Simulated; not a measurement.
## Preparing ZnO (P6_3mc) as a host crystal

Aim: the runs on the perfect crystal ZnO (P6_3mc) that a defect calculation needs first.

Program: an electronic-structure code. Level of theory: plane-wave PAW DFT, r2SCAN; relaxation of the host's cell and atoms; PAW set soft_1, in the first sound run; inputs show where later runs differ. Results are calculated unless marked as measured.

Report form: the programs' logs are mostly left out.

## 1. The structure

Symmetry: P6_3mc, No. 186, hexagonal system. Conventional cell: a = 3.237 Å, b = 3.237 Å, c = 5.222 Å, α = 90.00°, β = 90.00°, γ = 120.00°. Nearest to Zn lie 4 O at 1.97 to 1.98 Å. Nearest to O lie 4 Zn at 1.97 to 1.98 Å. Farther neighbours and most contacts between anions are not listed.

## 2. Host cell relaxation

Cell and atoms are relaxed together, until forces and stress fall under their thresholds.

cell/input.yaml reads:

```yaml
crystal:
  lattice:
    - [3.237351, 0.0, 0.0]
    - [-1.6186755, 2.8036282, 0.0]
    - [0.0, 0.0, 5.2220613]
  atoms:
    - { symbol: Zn, position: [0.66666667, 0.33333333, 0.5005917] }
    - { symbol: Zn, position: [0.33333333, 0.66666667, 0.0005917] }
    - { symbol: O, position: [0.66666667, 0.33333333, 0.8797183] }
    - { symbol: O, position: [0.33333333, 0.66666667, 0.3797183] }
basis:
  ecutwfc: 500
  xc_grid: 2
hamiltonian:
  xc: r2scan
  pseudopotentials: { kind: paw, paw: { folder: soft_1 } }
kpoints:
  mp_grid: { grid: [10, 10, 6] }
scf:
  occupations: { method: fixed }
  max_iter: 100
relax:
  f_tol: 0.005
  max_steps: 60
  cell: {}
output:
  forces: true
  stress: true
checkpoint:
  write: "../cell.run"
  compress: false
  write_wavefunctions: false
  write_every: 100000
```

Run with:

```console
dft run input.yaml --threads 32 --pin off --max-ram 84787MiB --backend cuda --events-out ev --progress --plain --runs-dir out --max-vram 78GiB
```

Elapsed: 2.7 s, on 1 × NVIDIA GB200 with 32 threads of Arm Neoverse V2, shared host; peak memory 0.97 GiB; 9.4 s of CPU time.

Step by step:

| step | energy less that of the first step (eV) | largest force component (eV/Å) | pressure (GPa) | volume (Å³) |
| --- | --- | --- | --- | --- |
| 1 | 0.0000 | 0.0061 | -0.50 | 47.40 |
| 2 | -0.0003 | 0.0062 | -0.23 | 47.31 |
| 3 | -0.0004 | 0.0040 | 0.01 | 47.24 |
| 4* | -0.0002 | 0.0041 | 0.01 | 47.24 |

Relaxation steps marked * repeat the geometry before them on a plane-wave basis chosen anew for their cell, so energy and pressure can jump there.

Forces are held to the 12 operations that the run works with; a distortion that breaks them can't arise in this run.

| conventional cell, symmetrised | before | after | change |
| --- | --- | --- | --- |
| a (Å) | 3.237 | 3.235 | -0.1 % |
| b (Å) | 3.237 | 3.235 | -0.1 % |
| c (Å) | 5.222 | 5.212 | -0.2 % |
| volume (Å³/atom) | 11.85 | 11.81 | -0.3 % |

Final coordinates:

```xyz
4
Lattice="3.2349 0.0000 0.0000 -1.6174 2.8015 0.0000 0.0000 0.0000 5.2122" Properties=species:S:1:pos:R:3 pbc="T T T"
Zn    1.6175    0.9338    2.6083
Zn    0.0000    1.8677    0.0022
O     1.6175    0.9338    4.5862
O     0.0000    1.8677    1.9801
```

Numbers from this step:

```yaml
pressure: 0.006307 GPa
```

## 3. Dielectric tensors of the host

The response to a uniform electric field gives the electronic dielectric tensor.

This step: plane-wave PAW DFPT, PBEsol; dielectric tensors, Born charges and zone-centre modes of the host; PAW set soft_1.

eps/input.yaml reads:

```yaml
crystal:
  lattice:
    - [3.2348953597, 0.0, 0.0]
    - [-1.6174476799, 2.8015015601, 0.0]
    - [0.0, 0.0, 5.2122082498]
  atoms:
    - { symbol: Zn, position: [0.6666666667, 0.3333333333, 0.5004175113] }
    - { symbol: Zn, position: [0.3333333333, 0.6666666667, 0.0004175113] }
    - { symbol: O, position: [0.6666666667, 0.3333333333, 0.8798924887] }
    - { symbol: O, position: [0.3333333333, 0.6666666667, 0.3798924887] }
basis:
  ecutwfc: 420
hamiltonian:
  xc: pbesol
  pseudopotentials: { kind: paw, paw: { folder: soft_1 }, xc_functional: pbe }
kpoints:
  mp_grid: { grid: [9, 9, 5] }
scf:
  occupations: { method: fixed }
  max_iter: 100
phonons:
  method: dfpt
  dielectric: true
  rigid_motions: translations
```

The job ended after 11 s (1 × NVIDIA GB200 with 32 threads; peak memory 2.3 GiB; 99 s of CPU time).

Electronic dielectric tensor:

```
5.30 0.00 0.00
0.00 5.30 0.00
0.00 0.00 5.34
```

Static dielectric tensor:

```
10.11  0.00  0.00
 0.00 10.11  0.00
 0.00  0.00 10.97
```

The principal values of the electronic dielectric tensor are 5.30, 5.30 and 5.34. The principal values of the static dielectric tensor are 10.11, 10.11 and 10.97.

## 4. Defect free supercell relaxed in its symmetry

This cell, the one that will hold the defects, is built from the relaxed host. Its coarser k-points can move the atoms a little, so it is relaxed from the symmetric sites, as the reference for the test of stability.

This step: plane-wave PAW DFT, r2SCAN; relaxation of the defect-free supercell in its symmetry; PAW set soft_1.

System of this step: ZnO (P6_3mc). The cell holds 72 atoms: 36 Zn and 36 O. Its edges and angles: a = 9.705 Å, b = 9.705 Å, c = 10.424 Å, α = 90.0°, β = 90.0°, γ = 120.0°.

pristine.symmetric/input.yaml reads:

```yaml
crystal:
  lattice:
    - [9.7046860791, 0.0, 0.0]
    - [-4.8523430396, 8.4045046803, 0.0]
    - [0.0, 0.0, 10.4244164997]
  atoms:
    - { symbol: Zn, position: [0.2222222222, 0.1111111111, 0.2502087556] }
    - { symbol: Zn, position: [0.1111111111, 0.2222222222, 0.0002087556] }
    - { symbol: O, position: [0.2222222222, 0.1111111111, 0.4399462444] }
    - { symbol: O, position: [0.1111111111, 0.2222222222, 0.1899462443] }
    - { symbol: Zn, position: [0.2222222222, 0.1111111111, 0.7502087556] }
    - { symbol: Zn, position: [0.1111111111, 0.2222222222, 0.5002087556] }
    - { symbol: O, position: [0.2222222222, 0.1111111111, 0.9399462444] }
    - { symbol: O, position: [0.1111111111, 0.2222222222, 0.6899462444] }
[... 60 atom lines left out ...]
    - { symbol: Zn, position: [0.8888888889, 0.7777777778, 0.7502087556] }
    - { symbol: Zn, position: [0.7777777778, 0.8888888889, 0.5002087556] }
    - { symbol: O, position: [0.8888888889, 0.7777777778, 0.9399462444] }
    - { symbol: O, position: [0.7777777778, 0.8888888889, 0.6899462444] }
basis:
  ecutwfc: 500
  xc_grid: 2
hamiltonian:
  xc: r2scan
  pseudopotentials: { kind: paw, paw: { folder: soft_1 } }
kpoints:
  mp_grid: { grid: [1, 1, 1] }
scf:
  occupations: { method: fermi_dirac, width: 0.01 }
  max_iter: 100
  lower_state_search: "off"
output:
  forces: true
relax:
  f_tol: 0.015
  max_steps: 60
  escape_saddle: false
checkpoint:
  write: "../pristine.symmetric.run"
  compress: false
  write_wavefunctions: false
  write_every: 100000
```

Elapsed: 2.3 s, on 1 × NVIDIA GB200 with 32 threads; peak memory 1.2 GiB; 6.3 s of CPU time.

No atom moved by 0.005 Å in the relaxation.

## 5. Defect free supercell relaxed from displaced atoms

This step: plane-wave PAW DFT, r2SCAN; relaxation of the defect-free supercell from random displacements, a test of the host's stability; PAW set soft_1.

pristine.rattled/input.yaml, as its differences from pristine.symmetric/input.yaml of step 4:

```diff
@@ -94,6 +94,6 @@
   f_tol: 0.015
-  max_steps: 60
-  escape_saddle: false
+  max_steps: 120
+  random_displacement: { amplitude: 0.06, seed: 588 }
 checkpoint:
-  write: "../pristine.symmetric.run"
+  write: "../pristine.rattled.run"
   compress: false
```

It took 4.5 s on 1 × NVIDIA GB200 with 32 threads; peak memory 1.1 GiB.

Step by step:

| step | energy less that of the first step (eV) | largest force component (eV/Å) |
| --- | --- | --- |
| 1 | 0.0000 | 1.4231 |
| 2 | -0.9370 | 0.8181 |
| 3 | -1.6036 | 0.0159 |
| 4 | -1.6036 | 0.0164 |
| 5 | -1.6042 | 0.0005 |

The relaxation ends 22 meV an atom lower than the displaced start, with a largest force component of 5.5e-4 eV/Å.

## 6. Host on a dense mesh

This step: plane-wave PAW DFT, r2SCAN; single point of the defect-free host, a test of the k-point sampling; PAW set soft_1.

System of this step: ZnO (P6_3mc). The structure is hexagonal, space group P6_3mc (No. 186). The conventional cell has a = 3.235 Å, b = 3.235 Å, c = 5.212 Å, α = 90.00°, β = 90.00°, γ = 120.00°. Nearest to Zn lie 4 O at 1.97 to 1.98 Å. Nearest to O lie 4 Zn at 1.97 to 1.98 Å. Farther neighbours and most contacts between anions are not listed.

dense/input.yaml reads:

```yaml
crystal:
  lattice:
    - [3.2348953597, 0.0, 0.0]
    - [-1.6174476799, 2.8015015601, 0.0]
    - [0.0, 0.0, 5.2122082498]
  atoms:
    - { symbol: Zn, position: [0.6666666667, 0.3333333333, 0.5004175113] }
    - { symbol: Zn, position: [0.3333333333, 0.6666666667, 0.0004175113] }
    - { symbol: O, position: [0.6666666667, 0.3333333333, 0.8798924887] }
    - { symbol: O, position: [0.3333333333, 0.6666666667, 0.3798924887] }
basis:
  ecutwfc: 500
  xc_grid: 2
hamiltonian:
  xc: r2scan
  pseudopotentials: { kind: paw, paw: { folder: soft_1 } }
kpoints:
  mp_grid: { grid: [10, 10, 6] }
scf:
  occupations: { method: fermi_dirac, width: 0.01 }
  max_iter: 100
  lower_state_search: "off"
checkpoint:
  write: "../dense.run"
  compress: false
  write_wavefunctions: false
  write_every: 100000
```

It took 1.3 s on 1 × NVIDIA GB200 with 32 threads; peak memory 0.93 GiB; 2.6 s of CPU time.

## 7. Defect free supercell at the zone centre

The supercell is run at the zone centre, to see how far that sampling misses the dense mesh.

System of this step: ZnO (P6_3mc). The cell holds 72 atoms: 36 Zn and 36 O. Cell: a = 9.705 Å, b = 9.705 Å, c = 10.424 Å, α = 90.0°, β = 90.0°, γ = 120.0°.

pristine.sampling_gamma/input.yaml, as its differences from pristine.rattled/input.yaml of step 5:

```diff
@@ -90,10 +90,4 @@
   lower_state_search: "off"
-output:
-  forces: true
-relax:
-  f_tol: 0.015
-  max_steps: 120
-  random_displacement: { amplitude: 0.06, seed: 588 }
 checkpoint:
-  write: "../pristine.rattled.run"
+  write: "../pristine.sampling_gamma.run"
   compress: false
```

The job ended after 1.3 s (1 × NVIDIA GB200 with 32 threads; peak memory 1.1 GiB; 3.1 s of CPU time).

## 8. Defect free supercell at the quarter point

The supercell is run at one point off the zone centre, to see how far that sampling misses the dense mesh.

pristine.sampling_quarter/input.yaml, as its differences from pristine.sampling_gamma/input.yaml of step 7:

```diff
@@ -85,3 +85,3 @@
 kpoints:
-  mp_grid: { grid: [1, 1, 1] }
+  mp_grid: { grid: [1, 1, 1], shift: [0.25, 0.25, 0.25] }
 scf:
@@ -91,3 +91,3 @@
 checkpoint:
-  write: "../pristine.sampling_gamma.run"
+  write: "../pristine.sampling_quarter.run"
   compress: false
```

The job ended after 1.5 s (1 × NVIDIA GB200 with 32 threads; peak memory 1.3 GiB; 3.4 s of CPU time).

## 9. Results

| Item | Value |
| --- | --- |
| primitive cell vectors, lengths | 3.235, 3.235, 5.212 Å |
| electronic dielectric constant | principal values (5.30, 5.30, 5.34) |
| static dielectric constant | principal values (10.11, 10.11, 10.97) |
| gap on the k-mesh of the response run (PBEsol) | 0.70 eV |
| supercell relaxed in its symmetry less the displaced and relaxed one | 0.000 eV |
| energy an atom at the zone centre alone less that on the dense mesh | 0.028 eV |
| energy an atom at one point at (¼, ¼, ¼) less that on the dense mesh | -0.008 eV |

What this shows: Step 5: The energy fell by 1.604 eV from the randomly displaced start; the atoms end within 0.005 Å of the sites as typed, once the mean shift is taken out. The displaced cell ends within 0.01 eV of the symmetric one relaxed in its symmetry, so no lower structure shows in this supercell. The k-mesh can miss the band edges, so this gap is an upper bound at this level. All at zero temperature.

[Logs are printed without paths, hosts, clocks, repeated set-up lines and the standing remarks that a program may print on its own settings, such as how far it seeks lower states.]

[Hosts, paths, dates, database ids (printed as entryN), source tags and the programs' standing remarks are cut or masked in the printed files.]

[Runs of the host that timed out are not shown.]

[For some hosts the program warned that the k-mesh of the response run may be too coarse for force constants and the static dielectric constant; such warnings are not always shown.]

[The program warned that the k-mesh of a response run behind this text may be too coarse: force constants, and the static dielectric constant and all else formed from them, are not shown converged.]
